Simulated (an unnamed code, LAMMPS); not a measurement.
# Structural relaxation of glassy 74P2O5-13Na2O-13CaO (mol %) (134 atoms)

Wanted: the relaxed structure of glassy 74P2O5-13Na2O-13CaO (mol %) (134 atoms) and its electronic structure.

Calculated with the unnamed code; Kohn-Sham DFT, revPBE, PAW (set soft_2), plane waves.

Most raw output is cut from this account.

### Step 1. Set-up

The cell holds 134 atoms: 34 P, 6 Na, 3 Ca and 91 O. Cell: a = 12.338 Å, b = 12.338 Å, c = 12.338 Å, α = 90.0°, β = 90.0°, γ = 90.0°. 134 atoms (34 P, 6 Na, 3 Ca, 91 O) placed at random at 2.45 g/cm³, melted at 4000 K for 10 ps at fixed volume with the Morse and Coulomb pair potential with partial charges (Pedone, Malavasi, Menziani, Cormack and Segre, J. Phys. Chem. B 110, 11780 (2006)). Quenched from 4000 K to 300 K at 500 K/ps and fixed volume, held 10 ps at zero pressure.

Limits known from the start: The quench rate of 500 K/ps is many orders above laboratory rates, so the cell is likely richer in defects and strain than a real sample. The starting topology of bonds comes from the classical model. Only the Γ point is sampled, in a cell whose shortest periodic width is 12 Å.

### Step 2. How the cell was made

A classical potential supplies the starting structure, since it reaches far longer times than DFT.

This step: classical MD, Morse and Coulomb pair potential with partial charges (Pedone, Malavasi, Menziani, Cormack and Segre, J. Phys. Chem. B 110, 11780 (2006)) (LAMMPS 22 Jul 2025 - Update 4).

Contents of in.lmp:

```
# melt-quench of P34Na6Ca3O91
units metal
atom_style charge
boundary p p p
region box block 0 12.3272 0 12.3272 0 12.3272
create_box 4 box
mass 1 30.9738   # P
mass 2 22.9898   # Na
mass 3 40.0780   # Ca
mass 4 15.9990   # O
create_atoms 1 random 34 716036 NULL overlap 1.5 maxtry 2000
create_atoms 2 random 6 716043 NULL overlap 1.5 maxtry 2000
create_atoms 3 random 3 716050 NULL overlap 1.5 maxtry 2000
create_atoms 4 random 91 716057 NULL overlap 1.5 maxtry 2000
pair_style hybrid/overlay pedone 5.5 coul/long 8.0
pair_coeff * * coul/long
pair_coeff 1 4 pedone 0.831326 2.585833 1.800790 1   # P-O
pair_coeff 2 4 pedone 0.023363 1.763867 3.006315 5   # Na-O
pair_coeff 3 4 pedone 0.030211 2.241334 2.923245 5   # Ca-O
pair_coeff 4 4 pedone 0.042395 1.379316 3.618701 22   # O-O
set type 1 charge 3
set type 2 charge 0.6
set type 3 charge 1.2
set type 4 charge -1.2
kspace_style pppm 1.0e-4
neigh_modify delay 0 every 1 check yes
thermo_style custom step time temp pe press density
thermo_modify norm yes
timestep 0.002
thermo 100
min_style cg
minimize 1e-4 1e-4 200 2000
reset_timestep 0
velocity all create 4000 716037 mom yes dist gaussian
# [... 11 lines left out ...]
fix md all nvt temp 4000 300 0.2
run 3700 post no
unfix md
thermo 1666
fix md all npt temp 300 300 0.2 iso 0 0 2
run 5000 post no
unfix md
write_dump all custom glass.dump id type xs ys zs modify sort id
```

Run with:

```bash
$ lmp -in in.lmp -log none -nocite
```

### Step 3. Single point at the start

A single point comes first, to see the forces before anything moves.

Contents of input.yaml:

```yaml
crystal:
  lattice:
    - [12.33828, 0.0, 0.0]
    - [0.0, 12.33828, 0.0]
    - [0.0, 0.0, 12.33828]
  atoms:
    - { symbol: P, position: [0.35672, 0.94491, 0.26027] }
    - { symbol: P, position: [0.03565, 0.81944, 0.61874] }
    - { symbol: P, position: [0.18215, 0.7459, 0.05175] }
    - { symbol: P, position: [0.05956, 0.57152, 0.58981] }
    - { symbol: P, position: [0.11089, 0.02162, 0.26184] }
    - { symbol: P, position: [0.72711, 0.8576, 0.38014] }
    - { symbol: P, position: [0.57719, 0.80319, 0.18712] }
    - { symbol: P, position: [0.29837, 0.77278, 0.43912] }
    - { symbol: P, position: [0.50382, 0.56645, 0.17552] }
    - { symbol: P, position: [0.60897, 0.41284, 0.52398] }
    - { symbol: P, position: [0.55404, 0.38147, 0.79031] }
    - { symbol: P, position: [0.44119, 0.05476, 0.45835] }
    - { symbol: P, position: [0.3612, 0.34914, 0.45918] }
    - { symbol: P, position: [0.6721, 0.7387, 0.59608] }
    - { symbol: P, position: [0.42952, 0.72509, 0.64954] }
    - { symbol: P, position: [0.81424, 0.18733, 0.31096] }
    - { symbol: P, position: [0.47, 0.29462, 0.13022] }
    - { symbol: P, position: [0.98121, 0.84375, 0.37296] }
    - { symbol: P, position: [0.3894, 0.19134, 0.81956] }
    - { symbol: P, position: [0.09024, 0.55889, 0.18015] }
    - { symbol: P, position: [0.6659, 0.38675, 0.25469] }
    - { symbol: P, position: [0.88295, 0.52136, 0.31001] }
    - { symbol: P, position: [0.6626, 0.06028, 0.97492] }
    - { symbol: P, position: [0.0507, 0.03376, 0.01925] }
    - { symbol: P, position: [0.81126, 0.53695, 0.62266] }
    - { symbol: P, position: [0.44662, 0.55709, 0.9328] }
    - { symbol: P, position: [0.00333, 0.32275, 0.39491] }
    - { symbol: P, position: [0.29943, 0.55277, 0.32212] }
    - { symbol: P, position: [0.97596, 0.23936, 0.88644] }
    - { symbol: P, position: [0.0674, 0.33487, 0.08296] }
    - { symbol: P, position: [0.65975, 0.16107, 0.50674] }
    - { symbol: P, position: [0.84018, 0.89551, 0.03963] }
    [... 96 atom lines left out ...]
    - { symbol: O, position: [0.93119, 0.55776, 0.58448] }
    - { symbol: O, position: [0.17308, 0.74476, 0.92658] }
    - { symbol: O, position: [0.3703, 0.62845, 0.68986] }
    - { symbol: O, position: [0.85538, 0.27262, 0.8923] }
    - { symbol: O, position: [0.47907, 0.87034, 0.22905] }
    - { symbol: O, position: [0.8485, 0.61065, 0.38191] }
kpoints:
  mp_grid: { grid: [1, 1, 1] }
hamiltonian:
  xc: revpbe
scf:
  occupations: { method: fixed }
output:
  forces: true
  stress: true
  populations: true
  dos:
    method: { smearing: { sigma: 0.08 } }
    de: 0.1
    projected: { site_lists: { Ca: [Ca], Na: [Na], O: [O], P: [P] } }
  eigenvalues: true
```

Run with:

```bash
$ dft run input.yaml --threads 4 --pin off --max-ram 8192MiB --backend cpu --events-out ev --progress --plain --runs-dir out
```

It took 57 s on 4 threads of Arm Neoverse V2, shared host; peak memory 2.9 GiB; 3.7 min of CPU time.

Numbers from this run:

```
free energy                                      : -91935.8917 eV
free energy per atom                             : -686.0887 eV/atom
SCF cycles                                       : 12
pressure                                         : 4.403 GPa
r.m.s. force component                           : 1.774 eV/Å
longest force                                    : 7.528 eV/Å
Fermi energy                                     : 4.885 eV
gap (highest filled to lowest empty level) : 0.2988 eV
spilling of the projection                       : 0.01713
```

The r.m.s. force component of 1.8 eV/Å and the pressure of 4.4 GPa set the starting point.

Length of the force by element:

```
element  coordination  atoms  mean length of the force (eV/Å)  spread  least  most
     Ca           all      3                             2.14   0.561   1.48  2.85
     Na           all      6                            0.694   0.294  0.183  1.10
      O           all     91                             2.03    1.31  0.361  7.01
      P           all     34                             4.19    1.88  0.549  7.53
```

### Step 4. Relaxation

With the cell held, the atoms are moved downhill towards a nearby minimum.

input.yaml, the sections that differ from step 3:

```yaml
output:
  forces: true
relax:
  f_tol: 0.03
  max_steps: 191
# crystal, kpoints, hamiltonian, scf: as in step 3
```

Wall time 40 min (4 threads); peak memory 2.6 GiB; 2.6 h of CPU time.

The steps of the relaxation (22 of 111):

```
step  energy less that of the first step (eV)  largest force component (eV/Å)
   1                                   0.0000                          6.7450
   6                                 -17.9901                          0.7218
  11                                 -20.3137                          0.7480
  17                                 -22.2097                          0.5563
  22                                 -22.7447                          0.5532
  27                                 -22.9763                          0.1542
  32                                 -23.0856                          0.2115
  38                                 -23.3669                          0.4050
  43                                 -24.0088                          0.6108
  48                                 -24.7461                          1.4037
  53                                 -25.3789                          0.4480
  59                                 -26.1520                          0.2493
  64                                 -26.4924                          0.2695
  69                                 -26.6341                          0.2556
  74                                 -26.6590                          0.0295
  80                                 -26.6668                          0.0471
  85                                 -26.6791                          0.0641
  90                                 -26.7059                          0.1511
  95                                 -26.9345                          0.2989
 101                                 -27.1065                          0.1730
 106                                 -27.1479                          0.0814
 111                                 -27.1625                          0.0257
```

Relaxation steps 24, 71 were tried and not accepted.

The atoms that moved most (Å):

```
atom      dx      dy      dz  length
 O81   1.092  -2.014  -2.529   3.412
O130   2.722   0.589  -0.793   2.896
O107   1.137  -2.192   1.300   2.791
Na36   2.287  -0.521   1.456   2.761
 O52   1.512   0.581   2.053   2.615
 O61   0.498   1.878   1.609   2.522
  P3   1.893  -0.441  -1.436   2.416
Ca43  -1.567   1.487  -0.333   2.186
```

The relaxation changed the energy by -203 meV/atom, and atoms moved by 1.2 Å r.m.s., 3.4 Å at most.

### Step 5. Local order after relaxation

Bonds before and after, by the cutoffs listed below:

```
pair  bonds before  bonds after  mean before (Å)  mean after (Å)  spread before (Å)  spread after (Å)
 O-P           141          136            1.560           1.576              0.072             0.083
O-Na            26           32            2.490           2.479              0.233             0.180
```

Density 2.45 g/cm³, 14.02 Å³ an atom.

g(r), total and by pair (bins of 0.2 Å):

```
r (Å)  total   O-O   O-P  O-Na  O-Ca   P-P  P-Na
 1.40   1.42  0.00  4.12  0.00  0.00  0.00  0.00
 1.60   2.85  0.00  8.29  0.00  0.00  0.00  0.00
 1.80   0.30  0.00  0.87  0.00  0.00  0.00  0.00
 2.00   0.00  0.00  0.00  0.00  0.00  0.00  0.00
 2.20   0.12  0.00  0.00  1.10  1.64  0.00  0.00
 2.40   0.90  1.19  0.00  3.83  3.87  0.00  0.00
 2.60   2.27  4.60  0.00  1.61  1.70  0.00  0.00
 2.80   0.57  0.84  0.12  0.54  1.04  0.96  0.00
 3.00   0.85  0.86  0.29  0.30  0.31  4.72  0.40
 3.20   0.85  0.80  0.96  0.41  0.53  0.78  1.76
 3.40   0.89  0.80  1.25  0.12  0.24  0.11  1.92
 3.60   0.97  0.75  1.30  0.74  0.62  0.00  2.52
 3.80   0.91  0.57  1.42  0.67  0.94  0.27  1.78
 4.00   1.20  0.72  1.98  0.94  0.85  0.80  0.90
 4.20   1.05  0.87  1.26  1.31  1.27  1.03  0.83
 4.40   0.99  1.07  0.81  1.20  1.42  1.12  0.57
 4.60   1.01  1.21  0.63  1.63  0.64  1.59  0.34
 4.80   1.17  1.36  0.79  1.60  1.20  1.46  0.95
 5.00   1.08  1.28  0.73  1.33  1.43  1.29  0.59
 5.20   0.99  1.04  0.96  0.86  0.72  1.10  1.22
 5.40   0.94  0.96  0.89  0.60  1.12  1.21  1.63
 5.60   0.88  0.78  1.03  0.65  0.87  0.91  1.52
 5.80   1.11  1.07  1.29  0.77  0.49  0.96  1.10
 6.00   0.91  0.77  1.10  0.80  0.69  0.90  0.91
```

Bonds by pair of elements; cutoffs follow the first minimum of g(r), held within bounds set by covalent radii, and pairs that aren't listed don't count as bonded:

```
pair A-B  cutoff (Å)  bonds  mean length (Å)  spread (Å)  shortest (Å)  B about A  A about B
     O-P        2.11    136             1.58       0.083          1.45       1.50          4
    O-Na        2.98     32             2.48        0.18          2.18      0.352       5.33
    O-Ca        2.83     17             2.44       0.157          2.20      0.187       5.67
```

The cutoff for O-Ca falls short of the minimum of g(r), so counts run low and odd coordinations can be artefacts.

How many atoms have how many bonded neighbours:

```
element  mean   1   2   3   4  5  6  7
     Ca  5.67   0   0   0   0  2  0  1
     Na  5.33   0   0   0   1  2  3  0
      O  2.03  13  64  12   2  0  0  0
      P     4   0   0   0  34  0  0  0
```

Bond angles (no mean is given where the spread exceeds 20°):

```
 angle  count  mean (°)  spread (°)
 O-P-O    204       109         7.1
O-Na-O     71         -           -
 P-O-P     45       136        10.7
O-Ca-O     41         -           -
Na-O-P     35         -           -
```

Oxygen atoms by the number of network formers (Si, P, Ge, B, Al, As, Ga) bound to them:

```
network formers bound to O  O atoms  per cent
                         0        0         0
                         1       46      50.5
                         2       45      49.5
```

Network units: each former by its oxygen neighbours and how many of them bridge to another former:

```
former  O neighbours  bridging O  atoms
     P             4           1      1
     P             4           2     12
     P             4           3     19
     P             4           4      2
```

Bond length by coordination (bonds to H left out):

```
element  coordination  atoms  mean bond length (Å)
     Ca             5      2                  2.43
     Ca             7      1                  2.46
     Na             4      1                  2.44
     Na             5      2                  2.45
     Na             6      3                  2.51
      O             1     13                  1.46
      O             2     64                  1.73
      O             3     12                  2.10
      O             4      2                  2.32
```

Rings of the network by King's shortest-path rule, up to 12 atoms, one path for each pair of neighbours; H, halogens, alkali and alkaline-earth atoms are left out, and the last column divides by all other atoms, bonded or not:

```
ring size (atoms)  rings  per network atom
                8      2             0.016
               10      2             0.016
               12      2             0.016
```

First main peaks of g(r), for some of the pairs, lie near 2.6 Å (O-O), 1.6 Å (O-P), 2.4 Å (O-Na), 2.4 Å (O-Ca), 3.0 Å (P-P) and 3.7 Å (P-Na). The O-P-O angle averages 109° with a spread of 7°. 50 % of the oxygens bridge two formers (P) and 50 % are non-bridging. The commonest P unit has 4 oxygens, 3 of them shared with other formers (19 of 34 atoms). Rings of 8, 10 and 12 atoms are the most common (33 % each of those counted); sizes run from 8 to 12, where the search stops.

(Part 1 of 2 ends here.)

[Logs are printed without paths, hosts, clocks, repeated set-up lines and the standing remarks that a program may print on its own settings, such as how far it seeks lower states.]

[Hosts, paths, dates, database ids (printed as entryN), source tags and the programs' standing remarks are cut or masked in the printed files.]
